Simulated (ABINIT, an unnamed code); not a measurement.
# Do two plane-wave codes agree on Ca2H6Os (Fm-3m)?, part 2 of 3

At matched settings, how closely do two programs agree for Ca2H6Os (Fm-3m)?

ABINIT 10.8.3.22 (patched build) and the unnamed code; PBEsol and many-body steps on it, plane waves. Known limits of the many-body steps: not at the basis limit; no spin polarisation; d states lean on the start; no spin-orbit coupling; coarse k mesh.

So far. Step 3 (Screening, 2×2×2 mesh, 83 bands, screening to 114.3 eV): Local fields lower ε∞ by 17 %. On a Γ-centred mesh this coarse the value itself is usually too large, while a short band sum pulls it down. Step 4 (ABINIT, norm-conserving, Godby-Needs plasmon pole): The gap on the mesh goes from 2.60 eV to 3.83 eV, a correction of +1.23 eV.

## 6. ABINIT, norm-conserving, contour deformation

This step: G0W0 on PBEsol, plane waves, norm-conserving pseudopotentials.

The input, run.abi:

```
acell 3*1.0 Angstrom
rprim 
  0.000000000000 3.614821300000 3.614821300000
  3.614821300000 0.000000000000 3.614821300000
  3.614821300000 3.614821300000 0.000000000000
ntypat 3
znucl 20 1 76
natom 9
typat 1 1 2 2 2 2 2 2 3
xred 
  0.250000000000 0.250000000000 0.250000000000
  0.750000000000 0.750000000000 0.750000000000
  0.762819760000 0.237180240000 0.237180240000
  0.237180240000 0.762819760000 0.762819760000
  0.237180240000 0.762819760000 0.237180240000
  0.762819760000 0.237180240000 0.762819760000
  0.237180240000 0.237180240000 0.762819760000
  0.762819760000 0.762819760000 0.237180240000
  0.000000000000 0.000000000000 0.000000000000
pp_dirpath "pseudos"
pseudos "Ca.upf, H.upf, Os.upf"
ecut 33
ngkpt 2 2 2
nshiftk 1
shiftk 0 0 0
kptopt 1
chksymbreak 0
istwfk *1
occopt 1
irdwfk 1
optdriver 4
nband 83
gwcalctyp 2
ecutsigx 33
symsigma 1
nkptgw 2
kptgw 
  0.5000000000 0.5000000000 0.0000000000
  0.0000000000 0.0000000000 0.0000000000
bdgw 
  20 23
  19 23
ecuteps 4.2
irdscr 1
indata_prefix "in"
outdata_prefix "out"
tmpdata_prefix "tmp"
```

On the command line:

```
abinit run.abi > log
```

Numbers of over 12 decimals in the logs are rounded to 6 here.

The program printed:

```text
.Version 10.8.3.22 of ABINIT. v10.8.2 released Aug 2026.

 Symmetries : space group Fm -3 m (#225); Bravais cF (face-center cubic)
[... echo of the input left out ...]
== DATASET  1 ==================================================================
-   mpi_nproc: 1, omp_nthreads: -1 (-1 if OMP is not activated)

--- !DatasetInfo
iteration_state: {dtset: 1, }
dimensions: {natom: 9, nkpt: 3, mband: 83, nsppol: 1, nspinor: 1, nspden: 1, mpw: 5817, }
cutoff_energies: {ecut:  33.0, pawecutdg:  -1.0, }
electrons: {nelect:   4.20000000E+01, charge:   0.00000000E+00, occopt:   1.00000000E+00, tsmear:   1.00000000E-02, }

 SIGMA: Calculation of the GW corrections

 Based on a program developped by R.W. Godby, V. Olevano, G. Onida, and L. Reining.
 Incorporated in ABINIT by V. Olevano, G.-M. Rignanese, and M. Torrent.
.Using double precision arithmetic ; gwpc =  8

[... cell and pseudopotentials left out ...]
--------------------------------------------------------------------------------

 ==== K-mesh for the wavefunctions ====
 Number of points in the irreducible wedge :     3
[... list of points left out ...]
 Together with 48 symmetry operations and time-reversal symmetry
 yields     8 points in the full Brillouin Zone.

 ==== Q-mesh for screening function ====
 Number of points in the irreducible wedge :     3
[... list of points left out ...]
 Together with 48 symmetry operations and time-reversal symmetry
 yields     8 points in the full Brillouin Zone.

 vcoul_init : cutoff-mode = AUXILIARY_FUNCTION
 q-points for optical limit:   1
     1)      0.000010    0.000020    0.000030
 setmesh: FFT mesh size selected  =    50x   50x   50
          total number of points  =       125000

 Number of electrons calculated from density =   42.0000; Expected =   42.0000
[...]
number of omega for Sigma on real axis              0
 max omega for Sigma on real axis  [eV]           0.00
 zcut for avoiding poles [eV]                     0.10

 EPSILON^-1 parameters (SCR file):
 dimension of the eps^-1 matrix on file            259
 dimension of the eps^-1 matrix used               259
 number of plane-waves for wavefunctions          5817
 number of bands                                    83
 number of q-points in IBZ                           3
 number of frequencies                              24
 number of real frequencies                         16
 number of imag frequencies                          8

 matrix elements of self-energy operator (all in [eV])

 Perturbative Calculation

--- !SelfEnergy_ee
iteration_state: {dtset: 1, }
kpoint     : [   0.500,    0.500,    0.000, ]
spin       : 1
KS_gap     :    2.604
QP_gap     :    3.796
Delta_QP_KS:    1.191
data: !SigmaeeData |
     Band     E0 <VxcDFT>   SigX SigC(E0)      Z dSigC/dE  Sig(E)    E-E0       E
       20   4.616 -17.054 -19.640   3.239   0.764  -0.309 -16.556   0.499   5.115
       20   0.000   0.000   0.000   0.000   0.000   0.000   0.000   0.000   0.000
       21   4.616 -17.054 -19.640   3.239   0.764  -0.309 -16.556   0.499   5.115
[...]
--- !SelfEnergy_ee
iteration_state: {dtset: 1, }
kpoint     : [   0.000,    0.000,    0.000, ]
spin       : 1
KS_gap     :    4.543
QP_gap     :    6.440
Delta_QP_KS:    1.897
data: !SigmaeeData |
     Band     E0 <VxcDFT>   SigX SigC(E0)      Z dSigC/dE  Sig(E)    E-E0       E
[...]
23   8.990 -14.735  -8.063  -3.758   0.782  -0.278 -12.455   2.280  11.270
       23   0.000   0.000   0.000   0.004   0.000   0.000   0.003   0.003   0.003

== END DATASET(S) ==============================================================
================================================================================

 -outvars: echo values of variables after computation  --------
           etotal      0.0000000000E+00
            nband          83
             nkpt           3
          spgroup         225
 [... the other variables as echoed above ...]

 Calculation completed.
```

This step gave:

- G0W0 gap on the points computed: 3.796 eV
- starting gap on the mesh: 2.604 eV
- k of the valence top: 0.5, 0.5, 0
- k of the conduction bottom: 0.5, 0.5, 0
- Z at the valence top: 0.764
- Z at the conduction bottom: 0.806
- least direct G0W0 gap on the computed points: 3.796 eV

Against G0W0 in ABINIT (2×2×2 mesh, 83 bands, screening to 114.3 eV, Godby-Needs plasmon pole), the gap moves by −0.038 eV.

## 7. The unnamed code, norm-conserving, Godby-Needs plasmon pole

This step: unnamed code; G0W0 on PBEsol, plane waves, norm-conserving pseudopotentials.

Now the one-shot GW correction: screening in the RPA, then the self-energy of the levels asked for.

The input, input.yaml:

```yaml
crystal:
  lattice:
    - [0.0, 3.6148213, 3.6148213]
    - [3.6148213, 0.0, 3.6148213]
    - [3.6148213, 3.6148213, 0.0]
  atoms:
    - { symbol: Ca, position: [0.25, 0.25, 0.25] }
    - { symbol: Ca, position: [0.75, 0.75, 0.75] }
    - { symbol: H, position: [0.76281976, 0.23718024, 0.23718024] }
    - { symbol: H, position: [0.23718024, 0.76281976, 0.76281976] }
    - { symbol: H, position: [0.23718024, 0.76281976, 0.23718024] }
    - { symbol: H, position: [0.76281976, 0.23718024, 0.76281976] }
    - { symbol: H, position: [0.23718024, 0.23718024, 0.76281976] }
    - { symbol: H, position: [0.76281976, 0.76281976, 0.23718024] }
    - { symbol: Os, position: [0.0, 0.0, 0.0] }
kpoints:
  mp_grid: { grid: [2, 2, 2] }
hamiltonian:
  xc: pbesol
  pseudopotentials: { kind: nc, accuracy: standard }
scf:
  occupations: { method: fixed }
gw:
  n_empty_bands: 62
  ecut_chi: 114.29
  qp_bands: [v2, c2]
  qp_kpoints: [[0.5, 0.5, 0.0], [0.0, 0.0, 0.0]]
  screening: { model: godby_needs }
  pair_densities: pseudo
  plasmon_pole_fit_frequency: 24.7592
basis:
  ecutwfc: 897.98
```

On the command line:

```
dft run input.yaml --threads 1 --pin off --max-ram 2764MiB --backend cpu --events-out ev --progress --plain --runs-dir out
```

The program printed:

```text
Warning: basis.ecutwfc = 897.98 eV is below the records' recommended 1006.821291 eV, and the density's cutoff is lower with it unless basis.ecutrho_ratio is high enough to keep the records' density cutoff: compare with a run at a higher cutoff
Engine: dft, x86_64-unknown-linux-gnu
Pseudopotentials: kind: nc
Pseudopotential: Ca, nc, valence charge 10, recommended cutoff 925.187132 eV (normal), Ca.nc.paw (PseudoDojo's, or run here from an input of PseudoDojo's; its table is named by hamiltonian.pseudopotentials.accuracy)
Pseudopotential: H, nc, valence charge 1, recommended cutoff 979.609905 eV (normal), H.nc.paw (PseudoDojo's, or run here from an input of PseudoDojo's; its table is named by hamiltonian.pseudopotentials.accuracy)
Pseudopotential: Os, nc, valence charge 16, recommended cutoff 1006.821291 eV (normal), Os.nc.paw (PseudoDojo's, or run here from an input of PseudoDojo's; its table is named by hamiltonian.pseudopotentials.accuracy)
Functional definition: PBEsol
  exchange = pbesol_x
  correlation = pbesol_c
Crystal: 9 atoms, lattice volume = 94.469 Å³
Basis set: ecut = 897.98 eV, 5817 PW (Γ)
Bands: 30, of which v1, the nominal top of the filled ones, is band 21 counted from 1 (20 counted from 0)
Symmetry: 48 space group operations
Space group: Fm-3m (ITA 225), of the structure as read, at distance tolerance 4.6e-5 Å
k-points: 3 of 8
Non-local potential: Ca, projectors of the file, l = 0: 2, l = 1: 2, l = 2: 2
Non-local potential: H, projectors of the file, l = 0: 2, l = 1: 1
Non-local potential: Os, projectors of the file, l = 0: 2, l = 1: 2, l = 2: 2, l = 3: 2
Initial density: superposition of atomic densities (chi_scale 0.1, normalization cell, long waves kept (reshape's long-wave potential 0.00 eV rms))
Initial wavefunctions: pseudopotential atomic-orbital guess
Functional: x = pbesol(κ = 0.804, μ = 0.123457), c = pbesol(β = 0.046)
SCF iter   1: F=—  HF=-4958.009450 eV  |F-HF|=—  |Δ(HF+E_count)|=         —  Δρ=9.89e-2  dr2=1.08e1  ethr=3.10e-3  ⟨swp⟩=7.0  Hψ=477  notcnv=0  defer=17
preconditioner: auto → none  [insulator: Δε(μ)=2.207 eV  Ē_g=7.681 eV  n_scr=14 (ndim 8)  ℏωp=16.2 eV  f_vac=0.000  ε∞_Penn≈5.5]
SCF iter   2: F=—  HF=-4958.510189 eV  |F-HF|=—  |Δ(HF+E_count)|=   5.01e-1  Δρ=8.31e-2  dr2=1.51e1  ethr=3.10e-3  ⟨swp⟩=5.0  Hψ=281  notcnv=0  defer=18
SCF iter   3: F=—  HF=-4955.437191 eV  |F-HF|=—  |Δ(HF+E_count)|=    3.07e0  Δρ=2.73e-2  dr2=4.61e-1  ethr=3.10e-3  ⟨swp⟩=5.0  Hψ=228  notcnv=0  defer=15
SCF iter   4: F=—  HF=-4955.316466 eV  |F-HF|=—  |Δ(HF+E_count)|=   1.21e-1  Δρ=4.87e-3  dr2=4.36e-2  ethr=1.10e-3  ⟨swp⟩=2.0  Hψ=146  notcnv=0  defer=20
SCF iter   5: F=—  HF=-4955.305974 eV  |F-HF|=—  |Δ(HF+E_count)|=   1.05e-2  Δρ=2.06e-3  dr2=2.34e-3  ethr=1.04e-4  ⟨swp⟩=3.7  Hψ=141  notcnv=0  defer=20
SCF iter   6: F=—  HF=-4955.305817 eV  |F-HF|=—  |Δ(HF+E_count)|=   1.58e-4  Δρ=5.94e-4  dr2=5.17e-4  ethr=5.58e-6  ⟨swp⟩=3.7  Hψ=163  notcnv=0  defer=20
SCF iter   7: F=—  HF=-4955.305716 eV  |F-HF|=—  |Δ(HF+E_count)|=   1.00e-4  Δρ=2.34e-4  dr2=1.16e-4  ethr=1.23e-6  ⟨swp⟩=2.0  Hψ=131  notcnv=0  defer=20
SCF iter   8: F=—  HF=-4955.305692 eV  |F-HF|=—  |Δ(HF+E_count)|=   2.40e-5  Δρ=5.31e-5  dr2=4.19e-6  ethr=2.76e-7  ⟨swp⟩=2.3  Hψ=111  notcnv=0  defer=18
SCF iter   9: F=—  HF=-4955.305692 eV  |F-HF|=—  |Δ(HF+E_count)|=   4.11e-7  Δρ=1.42e-5  dr2=2.05e-7  ethr=9.98e-9  ⟨swp⟩=2.3  Hψ=154  notcnv=0  defer=14
SCF iter  10: F=-4955.305692 eV  HF=-4955.305692 eV  |F-HF|=1.36e-8  |Δ(HF+E_count)|=   5.61e-8  Δρ=3.82e-6  dr2=1.82e-8  ethr=2.38e-10  ⟨swp⟩=27.3  Hψ=750  notcnv=0
SCF 1 converged in 10 iterations: F = -4955.305692 eV  dr2 = 1.82e-8
NSCF: frozen V_eff on 3 k-points
G₀W₀ screening: q 1/3
[... further progress lines ...]
NSCF: frozen V_eff on 1 k-points
NSCF: frozen V_eff on 1 k-points
SCF converged after 10 iterations
Free energy (F): -4955.305692 eV
Harris-Foulkes:  -4955.305692 eV  (|F-HF|=1.36e-8)
Internal energy: -4955.305692 eV  (E = F + TS)
E sigma→0 (E₀):  -4955.305692 eV
Fermi energy:    6.863749 eV
--- Per-component energies (eV) ---
  E_band       = -577.718269
  E_kinetic    = 1573.493671
  E_local      = -4064.658647  (includes V_loc(G=0)·N_el)
  E_nonlocal   = 310.398256
  E_hartree    = 1221.395471
  E_xc         = -1012.992306
  E_vxc        = -839.735671  (∫ρ·V_xc dr)
  E_ewald      = -2982.942137
  E_smearing   = -0.000000  (= −TS)
  E_closure    = -0.000000  (closes the sum)
  Σ components = -4955.305692   (vs F -4955.305692, Δ=0.00e0)
--- Band table (eV) ---
  k-point 0: bands = [... 17 lower, 4.8142, 6.6957, 6.6957, 6.6957, 11.2610, 11.2610, 11.6906, 13.4926, ... 5 higher]
  k-point 1: bands = [... 17 lower, 5.5619, 6.4938, 6.7307, 6.7307, 10.9511, 11.2034, 11.2034, 11.6533, ... 5 higher]
  k-point 2: bands = [... 17 lower, 5.1024, 6.0644, 6.8637, 6.8637, 9.4822, 10.4536, 11.6120, 11.6433, ... 5 higher]
--- G₀W₀: ω_p = 24.7592 eV, 8 q-points, 62 empty bands' worth ---
  eigenvalues of the whole cell's RPA ε∞ on this k-mesh (on a slab, of 1 + 4πα/V) = 4.7227, 4.7227, 4.7227; static W/v taken at q = 0 is 0.211743
  GN-PPA: 212140/543653 pairs with Re ω̃² < 0 across q-mesh
  bands read: the sum over 83 bands ends inside a degenerate multiplet in 2 slots, whose members it reads at an even weight; the widest, k=0: bands 82 to 84 (counted from 1) at 2/3 each
    ik  band        ε_KS         Σx   Σc(E_QP)       V_xc       Z   E_QP_lin       E_QP  E_QP is
     0    20      6.6957   -20.1749     3.5030   -16.6796  0.7907     6.7035     6.7035  root
     0    21      6.6957   -20.1749     3.5030   -16.6796  0.7907     6.7035     6.7035  root
     0    22     11.2610    -8.0692    -4.5989   -14.7319  0.8112    13.3565    13.3249  root
     0    23     11.2610    -8.0692    -4.5989   -14.7319  0.8112    13.3565    13.3249  root
     2    20      6.8637   -20.4268     3.4735   -17.0813  0.7912     6.9917     6.9919  root
     2    21      6.8637   -20.4268     3.4735   -17.0813  0.7912     6.9917     6.9919  root
     2    22      9.4822    -8.6737    -3.6317   -13.7505  0.8200    10.9401    10.9273  root
     2    23     10.4536    -6.1474    -4.4130   -12.3221  0.8215    12.2369    12.2153  root
```

Wall time 4.6 s (1 thread); peak memory 0.4 GiB.

Reading the cycles: dr2 is the Hartree energy of the density residual (eV), the measure of convergence; HF is the Harris–Foulkes estimate of the energy, which meets the free energy F at convergence.

This step gave:

```yaml
g0w0_gap_on_the_points_computed: 3.935 eV
starting_gap_on_the_mesh: 2.618 eV
z_at_the_valence_top: 0.7912
z_at_the_conduction_bottom: 0.8200
k_of_the_valence_top: 0, -0.5, -0.5
k_of_the_conduction_bottom: 0, -0.5, -0.5
gap_by_the_linearised_equation: 3.948 eV
```

Against G0W0 in ABINIT (2×2×2 mesh, 83 bands, screening to 114.3 eV, Godby-Needs plasmon pole), the gap moves by +0.101 eV.

(Continued in part 3 of 3.)

[Paths, hosts, dates, memory and timing lines, banners, echoed tables and standing remarks are left out of the program output.]

[Logs are printed without paths, hosts, clocks, repeated set-up lines and the standing remarks that a program may print on its own settings, such as how far it seeks lower states.]

[Runs of the session that timed out or met a known fault of the program may be left out.]

[Hosts, paths, dates, database ids (printed as entryN), source tags and the programs' standing remarks are cut or masked in the printed files.]

[G0W0 gaps are taken among the corrected bands and points alone; a level outside them can change the order at an edge.]

[Where the unnamed code stands beside ABINIT at settings called matched, ABINIT's density can come from a denser mesh and the files from another edition; pairs whose starting gaps differed by over 0.03 eV were left out, so agreement reads better than it is.]
